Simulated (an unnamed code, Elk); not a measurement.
# Second-order optical response of CdF2 (model structure)

How strongly does CdF2 (model structure) double the frequency of light? The cell was made here by substitution or stacking, whether or not such a phase is known. The cell is first relaxed with the unnamed code.

Main program and level: Elk 11.2.3 (patched build); DFT, PBE, all-electron APW+lo, Dirac cores, scalar-relativistic bands, independent-particle optical response without local fields.

### Step 1. Starting point

The cell holds 3 atoms: 1 Cd and 2 F. Cell: a = 3.128 Å, b = 3.128 Å, c = 28.211 Å, α = 90.0°, β = 90.0°, γ = 90.0°. All Cl replaced by F in a single layer of CdCl2. Vacuum lies along c. The height across the vacuum is the one that the program set for its solve, not the one typed.

### Step 2. Relaxation

The structure was built or cut out here, so it is relaxed before any spectrum is computed.

This step: DFT, PBE, plane-wave PAW, default files, scalar-relativistic, relaxation (unnamed code).

Input file input.yaml:

```yaml
crystal:
  lattice:
    - [3.12810118, 0.0, 0.0]
    - [0.0, 3.12810118, 0.0]
    - [0.0, 0.0, 18.87485745]
  atoms:
    - { symbol: Cd, position: [0.0, 0.0, 0.5] }
    - { symbol: F, position: [0.5, 0.0, 0.44157016] }
    - { symbol: F, position: [0.0, 0.5, 0.55842984] }
  periodic: [true, true, false]
kpoints:
  mp_grid: { grid: [7, 7, 1] }
scf:
  occupations: { method: fermi_dirac, width: 0.05 }
hamiltonian:
  xc: pbe
output:
  forces: true
  stress: true
relax:
  f_tol: 0.02
  max_steps: 50
  cell: {}
```

Started as:

```
> dft run input.yaml --threads 4 --pin off --max-ram 8192MiB --backend cpu --events-out ev --progress --plain --runs-dir out
```

Numbers of over 12 decimals in the logs are rounded to 6 here.

What it wrote:

```text
[...]
--- Relaxed structure (13 steps of the walk, 13 accepted, 4 SCFs on fresh bases) ---
  F+E_penalty+E_count = -9871.50708516 eV   max|allowed force component| = 1.376e-3 eV/Å   (the final SCF, on the basis selected at the relaxed cell)
  cell:  # Å, volume = 420.7503 Å³
    - [3.861888, 0, 0]
    - [0, 3.861888, 0.0]
    - [0, 0.0, 28.211420]
  atoms:
    - { symbol: Cd, position: [0, 0, 0.334525] }
    - { symbol: F, position: [0.500000, 0, 0.301332] }
    - { symbol: F, position: [0, 0.500000, 0.367718] }
[key lines of the parts left out:]
SCF converged after 6 iterations
Free energy (F): -9871.507085 eV
Fermi energy:    -6.473572 eV
P = ½ c Tr σ = 0.0129 N/m
```

Elapsed: 23 s, on 4 threads of Arm Neoverse V2, shared host; peak memory 0.64 GiB; 84 s of CPU time.

With the open boundary the program solves in a cell lengthened to 28.2 Å along the normal; volumes below are of that cell.

Relaxation path:

```
step  energy less that of the first step (eV)  largest force component (eV/Å)  volume (Å³)
   1                                   0.0000                          4.5251       276.05
   2                                  -1.4026                          1.2588       303.74
   3                                  -1.6333                          0.3303       326.29
   4                                  -1.6527                          0.0777       342.06
   5                                  -1.6558                          0.0499       339.14
   6                                  -1.6564                          0.0001       338.69
  7*                                  -1.8131                          0.0069       338.69
   8                                  -1.8888                          0.0023       359.68
   9                                  -1.9148                          0.0601       391.02
  10                                  -1.9150                          0.0193       391.43
  11                                  -1.9149                          0.0002       391.59
 12*                                  -1.9861                          0.0001       391.59
  13                                  -1.9943                          0.0237       413.59
  14                                  -1.9924                          0.0004       417.28
 15*                                  -2.0088                          0.0003       417.28
  16                                  -2.0078                          0.0014       420.75
 17*                                  -2.0093                          0.0014       420.75
```

Relaxation steps marked * repeat the geometry before them on a plane-wave basis chosen anew for their cell, so energy and pressure can jump there.

The run keeps the 8 symmetry operations that it works with, so distortions that break them were not tested.

```
cell as run  before  after   change
      a (Å)   3.128  3.862  +23.5 %
      b (Å)   3.128  3.862  +23.5 %
```

The atoms that moved most (Å, along periodic axes as changes of fractional coordinates times the final cell, across vacuum about the mean position):

```
atom     dx     dy      dz  length
  F3  0.000  0.000  -0.166   0.166
  F2  0.000  0.000   0.166   0.166
```

The relaxed structure:

```
Cd F
1.0
     3.86189    0.00000    0.00000
     0.00000    3.86189    0.00000
     0.00000    0.00000   28.21142
Cd F
1 2
Direct
  0.00000 0.00000 0.33453
  0.50000 0.00000 0.30133
  0.00000 0.50000 0.36772
```

The relaxation ends with a largest force component of 0.0014 eV/Å.

### Step 3. Ground state

First the ground state: is it a metal or has it a gap?

This step: DFT, PBE, all-electron APW+lo, Dirac cores, scalar-relativistic bands, ground state (Elk 11.2.3 (patched build)).

The cell differs from the one that the last finished run ended in (c 28.211 → 18.875 Å).

Input file elk.in:

```
tasks
  0
  120

xctype
  20

nempty
  30

lorbcnd
  .true.

rgkmax
  7.0

swidth
  0.0018375

maxscl
  100

epsengy
  1e-05

sppath
  './'

avec
  7.297911556150 0.000000000000 0.000000000000
  0.000000000000 7.297911556150 0.000000000000
  0.000000000000 0.000000000000 35.668311221852

atoms
  2
  'Cd.in'
  1
  1.000000000000 0.000000000000 0.500000000000   0.000 0.000 0.000
  'F.in'
  2
  0.500000000000 0.000000000000 0.450388090700   0.000 0.000 0.000
  0.000000000000 0.500000000000 0.549611909300   0.000 0.000 0.000

ngridk
  15 15 1
```

Started as:

```
> OMP_NUM_THREADS=4 elk
```

What it wrote:

```text
┌─────────────────────────┐
│ Elk code version 11.2.3 │
└─────────────────────────┘

All units are atomic (Hartree, Bohr, etc.)

┌─────────────────────────────────────────────────┐
│ Ground-state run starting from atomic densities │
└─────────────────────────────────────────────────┘

Lattice vectors :
   7.297911556       0.000000000       0.000000000
   0.000000000       7.297911556       0.000000000
   0.000000000       0.000000000       35.66831122

Reciprocal lattice vectors :
  0.8609566256       0.000000000       0.000000000
[...]
species : 2 (F)
   atom 1                    :    8.529908968     ( -0.2834958726E-06)
   atom 2                    :    8.529908968     ( -0.2834958726E-06)
 total in muffin-tins        :    62.88044025
 total calculated charge     :    65.99829721
 total charge                :    66.00000000
 error                       :   0.1702794327E-02

┌──────────────────────────────┐
│ Self-consistent loop stopped │
└──────────────────────────────┘

Warning : core states of species 1 leak from the muffin-tin :   0.1449632209E-02

Warning : the occupied levels lie far from the species files' linearisation energy :   0.5155588832

Wrote STATE.OUT
[key lines of the parts left out:]
total energy                :     -5795.8471684675
```

Numbers from this step:

| Property | Result |
| --- | --- |
| total energy | -5796 Ha |
| Fermi energy | -6.065 eV |
| DOS at the Fermi level | 2.00e-9 states/eV/cell |
| gap on the k-mesh | 3.828 eV |
| direct gap on the mesh | 3.959 eV |

There is a gap, 3.83 eV on this mesh (points off the mesh can give less).

### Step 4. Independent particles

With the density converged, the vertical transitions are summed over the zone.

This step: DFT, PBE, all-electron APW+lo, Dirac cores, scalar-relativistic bands, independent-particle optical response without local fields (Elk 11.2.3 (patched build)).

elk.in: that of step 3 with these lines changed.

```diff
@@ -1,4 +1,7 @@
 tasks
-  0
-  120
+  121
+
+optcomp
+  1 1
+  3 3
 
@@ -17,9 +20,7 @@
 swidth
-  0.0018375
+  0.0073499
 
-maxscl
-  100
-
-epsengy
-  1e-05
+wplot
+  400 100 0
+  0.0 0.55124
```

Started as:

```
> OMP_NUM_THREADS=4 elk
```

What it wrote:

```text
┌─────────────────────────────────┐
│ Elk code version 11.2.3 started │
└─────────────────────────────────┘

Info(readinput): the functional depends on the density's gradient
 muffin-tin radial points multiplied by    2.00000
 (not where nrmtscf is given)

┌────────────────────┐
│ Current task : 121 │
└────────────────────┘
Info(checkmt): changed muffin-tin radius of species 1 (Cd) from   2.6000 to   2.2639
Info(checkmt): changed muffin-tin radius of species 2 (F) from   2.0000 to   1.7415

Info(findsymcrys): atomic basis shift (lattice) :
   0.000000000       0.000000000      0.5000000000
See GEOMETRY.OUT for new atomic positions

Info(dielectric):
 dielectric tensor written to EPSILON_ij.OUT
 optical conductivity written to SIGMA_ij.OUT
 for components
  i = 1, j = 1
  i = 3, j = 3

┌──────────────────┐
│ Elk code stopped │
└──────────────────┘
```

Read-outs, printed or worked out from the files:

- static polarisability along x: 0.4156 Å
- strongest absorbance peak: 13.90 eV
- peak absorbance: 3.473 %

Values under the direct gap are tails of Lorentzian lines. Absorbance of the free sheet, E ∥ x against photon energy; read off at these points:

photon energy (eV), absorbance of the free sheet, E ∥ x (%) and a bar:
```
     0.00       0.00 
     0.50       0.00 
     1.00       0.00 
     1.50       0.00 
     2.00       0.01 
     2.50       0.02 
     3.00       0.04 
     3.50       0.10 #
     4.00       0.52 #####
     4.50       1.08 #########
     5.00       1.11 ##########
     5.50       1.23 ###########
     6.00       1.27 ###########
     6.50       1.46 #############
     6.79       1.55 #############
     7.00       1.43 ############
     7.50       1.31 ###########
     8.00       1.13 ##########
     8.50       1.56 #############
     9.00       1.89 ################
     9.50       2.50 ######################
    10.00       2.95 #########################
    10.50       2.84 #########################
    11.00       2.73 ########################
    11.50       2.38 #####################
    12.00       2.50 ######################
    12.50       2.63 #######################
    13.00       2.64 #######################
    13.50       3.30 #############################
    13.91       3.47 ##############################
    14.00       3.39 #############################
    14.50       2.76 ########################
```

The most distinct maxima of the absorbance of the free sheet, E ∥ x lie at 6.79, 9.97 and 13.91 eV, the highest at 13.9 eV. 

### Step 5. Second-harmonic generation

χ(2) couples two photons to one and vanishes in a crystal with a centre of inversion.

This step: DFT, PBE, all-electron APW+lo, Dirac cores, scalar-relativistic bands, independent-particle second-harmonic generation (Elk 11.2.3 (patched build)).

elk.in: that of step 4 with these lines changed.

```diff
@@ -1,7 +1,7 @@
 tasks
-  121
+  125
 
 optcomp
-  1 1
-  3 3
+  1 1 3
+  3 1 1
 
@@ -20,7 +20,7 @@
 swidth
-  0.0073499
+  0.0018375
 
 wplot
-  400 100 0
-  0.0 0.55124
+  240 100 0
+  0.0 0.2205
```

Started as:

```
> OMP_NUM_THREADS=4 elk
```

What it wrote:

```text
┌─────────────────────────────────┐
│ Elk code version 11.2.3 started │
└─────────────────────────────────┘

Info(readinput): the functional depends on the density's gradient
 muffin-tin radial points multiplied by    2.00000
 (not where nrmtscf is given)

Info(elk): several copies of Elk may be running in this path
(this could be intentional, or result from a previous crash,
 or arise from an incorrect MPI compilation)

┌────────────────────┐
│ Current task : 125 │
└────────────────────┘
Info(checkmt): changed muffin-tin radius of species 1 (Cd) from   2.6000 to   2.2639
[...]
Info(findsymcrys): atomic basis shift (lattice) :
   0.000000000       0.000000000      0.5000000000
See GEOMETRY.OUT for new atomic positions

Info(nonlinopt):
 Following the convention in Phys. Rev. B 48, 11705 (1993) and
 Phys. Rev. B 53, 10751 (1996), the second-order response
 functions χ_II(-2ω;ω,ω), η_II(-2ω;ω,ω) and i/2ω σ_II(-2ω;ω,ω)
 were written to the files CHI_II_2WWW_abc.OUT,
 ETA_II_2WWW_abc.OUT and SIGMA_II_2WWW_abc.OUT, respectively

 The total second-order response function χ(-2ω;ω,ω) was
 written to the file CHI_2WWW_abc.OUT

 This was done for Cartesian components :
  a = 1, b = 1, c = 3
  a = 3, b = 1, c = 1

┌──────────────────┐
│ Elk code stopped │
└──────────────────┘
```

Read-outs, printed or worked out from the files:

```
largest chi(2) component at low energy : 0.8058 nm pm/V
largest chi(2) at a resonance          : 20.06 nm pm/V
```

The |χ(2)(−2ω;ω,ω)| by pump photon energy; values in nm pm/V:

```
pump photon energy (eV)    xxz    zxx
                   0.25  0.810  0.539
                   0.50  0.823  0.550
                   0.75  0.845  0.568
                   1.00  0.873  0.593
                   1.25  0.902  0.619
                   1.50  0.906  0.617
                   1.75  0.755  0.414
                   2.00   2.08   6.03
                   2.25   5.36   2.14
                   2.50   10.2   5.05
                   2.75   8.84   2.61
                   3.00   7.74   1.37
                   3.25   9.53   2.83
                   3.50   12.7   2.96
                   3.75   9.05   1.33
                   4.00   2.97   4.25
                   4.25   5.00   17.5
                   4.50   5.30   10.4
                   4.75   1.18   9.22
                   5.00   6.60   5.96
                   5.25   14.2   4.67
                   5.50   1.40   12.2
                   5.75   3.24   5.69
```

### Step 6. What came out

* static polarisability along x: 0.416 Å
* strongest absorbance peak: 13.9 eV
* peak absorbance: 3.47 %
* largest chi(2) component at low energy (second-harmonic generation, xxz): 0.806 nm pm/V

**Reading.** The largest component at low energy is 0.806 nm pm/V; the highest resonance of the components run reaches 20 nm pm/V on the program's fine grid, a height that hangs on mesh and broadening. Excitons and phonon-assisted transitions are missing, and so are local fields; PBE gaps are as a rule too small, which pulls the onset down and the polarisability up. The sum runs over mesh points, so small or evenly spaced maxima can still be ripples of the mesh. In the base run the cell is 18.9 Å high, and the in-plane polarisability is (ε − 1) times that height over 4π; a run in another cell uses its own height. These are independent-particle sums without local fields or excitons, and a gap that is too small makes χ(2) too large. The scripts print values over the cell's volume; the tables give them times the cell height, 1.89 nm. Far below the gap xxz and zxx should agree (Kleinman symmetry); they don't here, so these values are doubtful. Besides steps told in other documents, this task had 3 steps that ran out of time; those not told in a step above aren't shown.

[Machine, clock and banner lines and Python warnings are left out of the logs.]

[Logs are printed without paths, hosts, clocks, repeated set-up lines and the standing remarks that a program may print on its own settings, such as how far it seeks lower states.]

[Hosts, paths, dates, database ids (printed as entryN), source tags and the programs' standing remarks are cut or masked in the printed files.]
